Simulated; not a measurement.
# Fe_Al (−1) in a 54-atom cell of AlN (F-43m), part 2 of 2

How does the lattice of AlN (F-43m) respond to Fe_Al at charge −1, and which states lie at the filling edge? The model is a cell of 54 host atoms with 1 Al taken out and 1 Fe put in.

Plane-wave PAW DFT, r2SCAN; relaxation and single points of a defect supercell at fixed charge in a uniform background.

So far: The starting structure; Relaxation, r2SCAN.

### Step 3. Single point

Level of this step: plane-wave PAW DFT, r2SCAN; single point of a charged defect supercell on the structure relaxed with r2SCAN; PAW set soft_1.

The relaxed structure is kept and the sampling changed to a 2×2×2 shifted mesh. This run also reports how far each state near the gap is spread, and the spin density at the nuclei.

The sampling is now a 2×2×2 shifted mesh.

qm1_M4.point/input.yaml

```yaml
crystal:
  checkpoint: "../qm1_M4.relax.run"
  host: checkpoint
total_charge: -1
basis:
  ecutwfc: 500
  xc_grid: 2
hamiltonian:
  xc: r2scan
  pseudopotentials: { kind: paw, paw: { folder: soft_1 } }
kpoints:
  mp_grid: { grid: [2, 2, 2], shift: [0.5, 0.5, 0.5] }
magnetization:
  spin_polarized: true
  initial_magnetization: 4
  spin_locking: { lock_magnetization: hard }
scf:
  occupations: { method: fermi_dirac, width: 0.01 }
  max_iter: 100
output:
  forces: true
  eigenvalues: true
  charged_corrections:
    epsilon: 4.64
    static_epsilon: 8.51
    defect_position: [0.333333, 0.666667, 0.666667]
  eigenstates: { localisation: true }
  populations: true
  efg: {}
  band_densities: [{ bands: [v1, v1] }, { bands: [c1, c1] }]
  write_density: true
  write_potential: true
  volumetric_format: npy
  elf: true
checkpoint:
  read: "../qm1_M4.relax.run"
  write: "../qm1_M4.point.run"
  compress: false
  write_wavefunctions: false
  write_every: 100000
```

Command:

```
> dft run input.yaml --threads 4 --pin off --max-ram 7536MiB --backend cpu --events-out ev --progress --plain --runs-dir out
```

Numbers of over 12 decimals in the logs are rounded to 6 here.

Output:

```text
[...]
crystal.checkpoint: the structure is that of <dir>, a `relax` run, at its step 11: its result, under r2scan at a charge of -1 e; 54 atoms read, 1 with a starting moment; crystal.structure_sha256 for this input is
[...]
Crystal: 54 atoms, lattice volume = 563.102 Å³
Basis set: ecut = 500 eV, 14331 PW (Γ), exchange–correlation on 144×144×144 points (8 copies of the dense FFT grid, shifted against one another)
Bands: 171, of which v1, the nominal top of the filled ones, is band 115 counted from 1 (114 counted from 0)
Symmetry: 1 space group operations
[...]
k-points: 4 of 8 (time reversal used)
[...]
Stability of the state it starts from, as read at its close in the collinear treatment: not read, because the mixer in use, unlike msr1, does not test its closes by its own steps (another_mixer); its run was given moments
Starting moments: Σ|m| = 4 μB on 1 of 54 sites; this step starts from the density that it was given
[...]
SCF iter  11: F=-28999.860748 eV  HF=-28999.860748 eV  |F-HF|=8.15e-8  |Δ(HF+E_count)|=   2.60e-7  Δρ=3.66e-6 (↑2.71e-6 ↓3.66e-6)  dr2=6.81e-8  dr2_τ=1.13e-9  dr2_m=1.60e-9  M=4.000 μB ∫|m|=4.037 μB  ethr=4.35e-11  ⟨swp⟩=5.5  Hψ=6826  notcnv=0
SCF 1 converged in 11 iterations: F = -28999.860748 eV  dr2 = 6.81e-8
[...]
this state was not tested for a lower state beside it, because the mixer in use, unlike msr1, does not test its closes by its own steps (another_mixer; see scf.mixing.algorithm and scf.lower_state_search)
SCF converged after 11 iterations
Magnetization: 4.0000 μB (117.0000 up, 113.0000 down)
Absolute magnetization: 4.0372 μB (∫|ρ↑−ρ↓|, with the PAW one-centre terms)
[...]
Per-site moments (μB) at R_I (Å): [(4.8992404077848596e-5, 0.778822), (5.6062909711006814e-5, 0.781025), (5.528566131814049e-5, 0.779277), [... 51 left out ...]
Free energy (F): -28999.860748 eV
[...]
Internal energy: -28999.860748 eV  (E = F + TS)
E sigma→0 (E₀):  -28999.860748 eV
Fermi energy:    10.501118 (↑ 9.958655, ↓ 10.501118) eV
[...]
--- Forces (eV/Å), atoms counted from 1 ---
  atom   1  Al     0.04525594     0.04460562     0.03986321
  atom   2  N     -0.04379921    -0.04045275    -0.03858238
  [... 10 atoms left out ...]
  atom  13  Al     0.04403282     0.02866602     0.02829498
  [... 4 atoms left out ...]
  atom  18  N     -0.03322224    -0.02248920     0.02187429
  [... 6 atoms left out ...]
  atom  25  Al     0.02250555     0.05144888     0.02791742
  [... 3 atoms left out ...]
  atom  29  Al     0.04748864     0.02290513     0.04988308
  atom  30  N     -0.00126109    -0.05964075    -0.00107320
  [... 3 atoms left out ...]
  atom  34  N      0.02834224    -0.01734177    -0.03389908
  atom  35  Fe     0.00499003     0.05552550     0.01474580
  atom  36  N     -0.07447345    -0.08295109    -0.07036515
  [... 10 atoms left out ...]
  atom  47  Al     0.02760387     0.04912560     0.02219872
  [... 3 atoms left out ...]
  atom  51  Al     0.02779064     0.02898634     0.04250291
  [... 3 atoms left out ...]
  max |Σ_I F_I| component: 1.67e-2 eV/Å
--- PAW observables at the nuclei: V_zz in 10²¹ V/m², potentials from the cell's mean, atoms counted from 1 ---
  [... 24 lines on atoms farther from the defect left out ...]
  atom  13  Al V_zz =    -0.950995   η = 0.3969   by run symmetry: allowed
            electrostatic potential = -1231.093570 V   contact ρ = 10108.291790 e/Å³   contact ρ_s (e/Å³): all electrons +0.091510, valence +0.089233
  [... 8 lines on atoms farther from the defect left out ...]
  atom  18  N  V_zz =    +0.329956   η = 0.1988   by run symmetry: allowed
[...]
atom  25  Al V_zz =    -1.072332   η = 0.3956   by run symmetry: allowed
[...]
atom  29  Al V_zz =    -0.855360   η = 0.3172   by run symmetry: allowed
[...]
atom  30  N  V_zz =    +0.390978   η = 0.1799   by run symmetry: allowed
[...]
atom  34  N  V_zz =    +0.316783   η = 0.2758   by run symmetry: allowed
[...]
atom  35  Fe V_zz =   +18.008205   η = 0.0255   by run symmetry: allowed
[...]
atom  36  N  V_zz =    +0.308348   η = 0.1600   by run symmetry: allowed
[...]
atom  47  Al V_zz =    -1.069563   η = 0.4026   by run symmetry: allowed
[...]
atom  51  Al V_zz =    -0.921407   η = 0.4207   by run symmetry: allowed
[...]
--- Charged-cell corrections in eV (Makov–Payne, q = -1.000 e, ε = 4.640 of the electrons, 8.510 with the ions) ---
[...]
E_corr1          = +0.542727  (monopole, q²α_M/2εL)
  F Makov-Payne    = n/a  (the rows are of the electrons' constant alone; dft place-levels tells what screens the charge)
[...]
--- Band table (eV; the first three rows and the last of 8) ---
[...]
[... further k-points left out ...]
--- Löwdin populations: 54 sites ---
  site symbol       q [e]    m [muB]
     0     Al      1.8999    -0.0001
     1      N      6.0528     0.0001
  [... 10 atoms left out ...]
    12     Al      1.9178     0.0086
  [... 4 atoms left out ...]
    17      N      6.0949     0.0936
  [... 6 atoms left out ...]
    24     Al      1.9200     0.0070
  [... 3 atoms left out ...]
    28     Al      1.9170     0.0083
    29      N      6.0951     0.0922
  [... 3 atoms left out ...]
    33      N      6.0947     0.0957
    34     Fe     14.8040     3.3800
    35      N      6.0958     0.0963
  [... 10 atoms left out ...]
    46     Al      1.9204     0.0071
  [... 3 atoms left out ...]
    50     Al      1.9180     0.0090
  [... 3 atoms left out ...]
  spilling = 0.008101 (of n_electrons = 230.000000)
--- Band densities, each state counted as filled ---
  window                                       electrons  max residual (eV)  cut levels
  bands: [v1, v1]                    1.000000 + 1.000000             5.9e-5           0
  bands: [c1, c1]                    1.000000 + 1.000000             6.5e-5           0
```

Wall time 2 min (4 threads of Arm Neoverse V2, shared host); peak memory 3 GiB.

Under r2SCAN at a 2×2×2 shifted mesh the largest force component on this structure is 0.08 eV/Å.

States next to the filling edge at the first k-point, on the run's own zero (eigenstates.tsv). The participation number counts the atoms that a state is spread over, of 54; bands count from 0.

```csv
spin,band,energy (eV),occupation,participation,largest share on,share
down,107,6.507,1.00,25.2,N36,0.10
down,108,6.603,1.00,24.8,N34,0.09
down,109,6.630,1.00,28.4,N30,0.08
down,110,6.761,1.00,27.3,N34,0.07
down,111,6.822,1.00,16.6,N30,0.15
down,112,10.103,1.00,1.5,Fe35,0.83
down,113,11.017,0.00,1.6,Fe35,0.78
down,114,11.263,0.00,3.3,Fe35,0.55
down,115,11.334,0.00,3.3,Fe35,0.54
down,116,11.766,0.00,10.2,Fe35,0.29
down,117,12.131,0.00,42.9,Fe35,0.07
up,111,6.673,1.00,30.2,N40,0.05
up,112,7.015,1.00,4.9,Fe35,0.42
up,113,8.215,1.00,1.7,Fe35,0.76
up,114,8.328,1.00,3.9,Fe35,0.45
up,115,8.509,1.00,4.2,Fe35,0.42
up,116,8.612,1.00,4.0,Fe35,0.45
up,117,11.977,0.00,49.3,Al37,0.03
up,118,12.050,0.00,48.8,Al27,0.03
up,119,12.059,0.00,48.6,Al15,0.03
up,120,12.134,0.00,53.5,N10,0.02
up,121,12.828,0.00,47.2,Al15,0.03
```

Under r2SCAN at the first k-point of a 2×2×2 shifted mesh, the highest filled state is spin down, spread over 1 of 54 atoms, and the lowest empty one, 0.91 eV above it, is spin down, spread over 2 of 54 atoms.

Valence electrons by atom (Löwdin), nearest atoms first, with the excess over far atoms of the same element, which can also hold differences between inequivalent host sites (the log counts sites from 0):

```csv
atom,distance from the centre (Å),electrons,excess
Fe35,0.02,14.804,-
N30,2.00,6.095,0.037
N18,2.02,6.095,0.037
N36,2.02,6.096,0.038
N34,2.02,6.095,0.037
Al25,3.08,1.920,0.020
Al29,3.08,1.917,0.017
Al47,3.08,1.920,0.021
```

The largest moments in the atoms' spheres: Fe35 3.03, N36 0.05, N34 0.05, N18 0.05, N30 0.05, N50 0.01 μB.

Isotropic hyperfine couplings from the contact spin densities (Fermi contact term with core polarisation, no dipolar part), the largest:

```csv
atom,isotope,distance from the centre (Å),contact spin density (e/Å³),A (MHz)
Fe35,57Fe,0.02,-1.81,-9.7
Al51,27Al,3.08,0.0920,4.0
Al13,27Al,3.08,0.0915,4.0
Al29,27Al,3.08,0.0907,3.9
Al23,27Al,3.08,0.0893,3.9
N30,14N,2.00,0.234,2.8
N18,14N,2.02,0.224,2.7
N36,14N,2.02,0.221,2.6
N34,14N,2.02,0.220,2.6
Al31,27Al,3.08,0.0400,1.7
```

Spin density in the ac plane at fractional y = 0.667, through the centre, with atoms of Al and Fe within 0.45 Å of it.

Ten even steps from '_' (0.0 e/Å³) to '@' (5.0 e/Å³), each cell a mean:
```
____________________________________________________
____________________________________________________
____________________________________________________
____________________________________________________
____________________________________________________
____________________________________________________
______________--==::________________________________
______________--@@@@::______________________________
______________..**%%--______________________________
________________..::..______________________________
____________________________________________________
____________________________________________________
____________________________________________________
____________________________________________________
____________________________________________________
____________________________________________________
____________________________________________________
____________________________________________________
____________________________________________________
____________________________________________________
____________________________________________________
____________________________________________________
____________________________________________________
____________________________________________________
```
Columns run along a (9.3 Å), rows up along c (9.3 Å). Atoms in or near the plane, at fractional coordinates: Al at (0.00, 0.00), Al at (0.00, 0.33), Al at (0.00, 0.67), Al at (0.33, 0.00), Al at (0.33, 0.33), Fe at (0.33, 0.67), Al at (0.67, 0.00), Al at (0.66, 0.33), Al at (0.67, 0.67).

Valence density in the ac plane at fractional y = 0.667, through the centre, with atoms of Al and Fe within 0.45 Å of it. It is the smooth field of the valence electrons, not physical close to the nuclei.

Ten steps, logarithmic in the rise over the least value, from '0' (0 e/Å³) to '9' (23 e/Å³), each cell a mean:
```
00000000000000000000000000
00000000001100000000000000
12110000112210000122100001
22221000122321000123210001
23332111113332100123331101
12332224422333210123332100
01222247863222210012332100
00111137996211110001121100
00000015897310000000010000
00000001465310000000000000
12110000122210000112100000
12321000112211000123210000
13332100122321100123331100
12333210012332100123332100
01233210012332210012332100
00112110001122110001121100
00001000000011100000000000
00000000000000000000000000
12110000112110000122100000
12321000123221000123210000
13332100123332100123331100
12333210113333210123332100
01233210012232210012332100
00111110000111110001121100
```
Columns run along a (9.3 Å), rows up along c (9.3 Å). Atoms in or near the plane, at fractional coordinates: Al at (0.00, 0.00), Al at (0.00, 0.33), Al at (0.00, 0.67), Al at (0.33, 0.00), Al at (0.33, 0.33), Fe at (0.33, 0.67), Al at (0.67, 0.00), Al at (0.66, 0.33), Al at (0.67, 0.67).

Electrostatic potential energy in the ac plane at fractional y = 0.667, through the centre, with atoms of Al and Fe within 0.45 Å of it. With pseudopotentials it is smooth inside the atoms' cores, unlike the true potential.

Ten even steps from '0' (-10 eV) to '9' (16 eV), each cell a mean:
```
96147741684157632782267524
22146764121157763121267752
43357777543467776533567776
76567777776567777765677777
65357765676346655663256555
35446610136435411244135311
42467500002666415523555225
94267610000377517962576328
85147740000167632772367524
22146774000157763221267652
43356777533467776533567776
66567777776677777765677777
65236655676567655663256555
35314521245336411244135311
32455513533555314424555225
94267624982366417962576328
85147642694257633772367524
22146764221157763221267652
43356776533467776433567776
76567777765567777765677777
65236655664246655663266655
35314521145225411244135311
32455513523555314424555225
94267624982367517961576328
```
Columns run along a (9.3 Å; values clipped at the 3rd and 97th percentile), rows up along c (9.3 Å). Atoms in or near the plane, at fractional coordinates: Al at (0.00, 0.00), Al at (0.00, 0.33), Al at (0.00, 0.67), Al at (0.33, 0.00), Al at (0.33, 0.33), Fe at (0.33, 0.67), Al at (0.67, 0.00), Al at (0.66, 0.33), Al at (0.67, 0.67).

From the caveats of place-levels on the r2SCAN run of this state at a 2×2×2 shifted mesh, each cut to its opening words:

- charge −1 (4 μB): its alignment with the host at atomic sites is doubtful: the mean over the far sites moves by +0.1821 eV from their farther parts to their nearer, more than [...]
- charge −1 (4 μB): flagged: stability check not made

### Step 4. Summary of results

- charge: −1
- total moment: 4.00 μB, locked in the input
- energy gained in the first finished relaxation of this state as set up: 2.19 eV, from the randomly displaced start
- largest displacement from the ideal sites: 0.13 Å
- neighbours of Fe35: N 2.01, N 2.01, N 2.01, N 2.02, Al 3.06, Al 3.08, Al 3.08, Al 3.08, Al 3.08, Al 3.08, Al 3.08, Al 3.09, Al 3.09, Al 3.10 Å
- correction by place-levels, image charge and alignment (r2SCAN): 0.11 eV
- move of Fe35 off its site: 0.02 Å
- highest filled state at the first k-point: spin down, spread over 1 of 54 atoms
- lowest empty state at the first k-point: 0.91 eV above it, spin down, spread over 2 of 54 atoms
- largest moment in an atom's sphere: 3.03 μB on Fe35
- largest contact hyperfine coupling: -9.7 MHz (57Fe, Fe35)

In words: At charge −1 the cell relaxes by 2.19 eV from its start (a figure that depends in part on that start) in its first finished relaxation; after the last one (r2SCAN) atoms stand up to 0.13 Å from the ideal sites; at the first k-point the highest filled state is spread over 1 of 54 atoms and the lowest empty one lies 0.91 eV above it. place-levels (r2SCAN) holds charge −1 at 4 μB (lowest), 2 μB (1.04 eV over the lowest) and 0 μB (2.40 eV over the lowest), and puts (0/−1) at 3.32 eV above the valence top, with a gap of 3.92 eV. The energy fell by 2.193 eV from the randomly displaced start; against the sites as typed, N36 ends farthest off, by 0.13 Å, once the mean shift is taken out. Against a neutral run at the same places, place-levels reads the difference in charge as narrow (0.97 Å where it is widest against the cell, wide from 1.31 Å); the carrier so read can be that of either run. What this leaves open: r2SCAN makes the gap too small and tends to spread out bound carriers.

[Logs are printed without paths, hosts, clocks, repeated set-up lines and the standing remarks that a program may print on its own settings, such as how far it seeks lower states.]

[Hosts, paths, dates, database ids (printed as entryN), source tags and the programs' standing remarks are cut or masked in the printed files.]

[A defect's name tells the site on which it was built; relaxed atoms can leave that site.]

[For some hosts the program warned that the k-mesh of the response run may be too coarse for force constants and the static dielectric constant; such warnings are not shown here.]
